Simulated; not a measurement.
# Calculated records

**Structural relaxation of Cs2ThCl6 (P-3m1) (324 atoms)**

The cell holds 324 atoms: 72 Cs, 36 Th and 216 Cl. Its edges and angles: a = 22.842 Å, b = 22.842 Å, c = 24.152 Å, α = 90.0°, β = 90.0°, γ = 120.0°. It derives from Cs2ThCl6 (P-3m1), repeated 3×3×4. Cs2ThCl6, space group P-3m1, structure from the Crystallography Open Database, 3 x 3 x 4 conventional cells; every coordinate displaced by a Gaussian of 0.01 A; then relaxed.

- method: Kohn-Sham DFT, PBE, PAW (set soft_2), plane waves
- program: unnamed code
- settings of one run: cutoff 420 eV, 1×1×1 k-mesh, Gaussian occupations, smearing width 0.025 eV, threads 11, repeats 1×1×1, PAW set soft 2
- cost: 5 runs, 2.3 min in all on 1 × NVIDIA H100 80GB HBM3 with 11 threads of AMD EPYC 7R13 (Zen 3), shared host (the runs of this entry)
- notes: One k-point samples the zone, so gaps and level spacings can miss the band edges. Only the Γ point is sampled, in a cell whose shortest periodic width is 20 Å. No spin–orbit coupling is included, so levels derived from the heavy atoms are approximate.
- energy change in the relaxation: -56.16 meV/atom
- r.m.s. displacement: 0.119 Å
- largest displacement: 0.159 Å
- free energy per atom: -3452.4235 eV/atom
- density: 3.892 g/cm³
- pressure: 1.039 GPa
- r.m.s. force component: 0.01563 eV/Å
- spacing of highest filled and lowest empty level: 4.706 eV
- wall time of the 5 DFT runs: 2.3 min

Relaxation lowers the energy by 56.2 meV/atom and moves atoms by 0.12 Å r.m.s.; the r.m.s. force component goes from 0.57 to 0.016 eV/Å, the pressure goes from -1.7 to 1.0 GPa, and the gap from 3.75 to 4.71 eV. By the final cutoffs no bond was broken or made. First to last step the energy falls by 18.194 eV; the largest move, 0.16 Å, is that of Cl79.

[Hosts, paths, dates, database ids (printed as entryN), source tags and the programs' standing remarks are cut or masked in the printed files.]
